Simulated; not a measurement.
Planning a run of the program on ZnF2 (P4_2/mnm). The input:

```yaml
crystal:
  lattice:
    - [4.7048, 0.0, 0.0]
    - [0.0, 4.7048, 0.0]
    - [0.0, 0.0, 3.1338]
  atoms:
    - { symbol: Zn, position: [0.0, 0.0, 0.0] }
    - { symbol: Zn, position: [0.5, 0.5, 0.5] }
    - { symbol: F, position: [0.3024, 0.3024, 0.0] }
    - { symbol: F, position: [0.1976, 0.8024, 0.5] }
    - { symbol: F, position: [0.6976, 0.6976, 0.0] }
    - { symbol: F, position: [0.8024, 0.1976, 0.5] }
kpoints:
  mp_grid: { grid: [2, 2, 4] }
hamiltonian:
  xc: lda
  pseudopotentials: { kind: all_electron }
scf:
  occupations: { method: fixed }
gw:
  n_empty_bands: 289
  ecut_chi: 150
  qp_bands: [v6, c3]
  qp_kpoints: [[0, 0, 0]]
  screening: { model: contour_deformation }
```

```sh
dft run input.yaml --threads 3 --pin off --max-ram 64512MiB --backend cuda --events-out ev --progress --plain --runs-dir out --devices 1 --max-vram 24GiB  # rebuilt from the run's record
```

How long will it take on 1 × NVIDIA H100 80GB HBM3 (shared by 3 runs) with 3 threads of AMD EPYC 7R13 (Zen 3), shared host, and how much memory?

It took 16 s; on shared hardware allow 8.2 s to 33 s. Peak host memory was 2.8 GiB. The sizes that set the cost: 23435 plane waves a state, 9 irreducible k points, 337 bands summed, 291 plane waves in the screening and 10 SCF cycles.

The screening grows as filled bands × empty bands × pairs of k points, times the square of the screening basis for the matrix.

[Paths, hosts, dates, memory and timing lines, banners, echoed tables and standing remarks are left out of the program output.]

[Logs are printed without paths, hosts, clocks, repeated set-up lines and the standing remarks that a program may print on its own settings, such as how far it seeks lower states.]

[Runs of the session that timed out or met a known fault of the program may be left out.]

[Cells called generated may have been cut or substituted from an entry of the Crystallography Open Database or the Materials Project.]

[Hosts, paths, dates, database ids (printed as entryN), source tags and the programs' standing remarks are cut or masked in the printed files.]
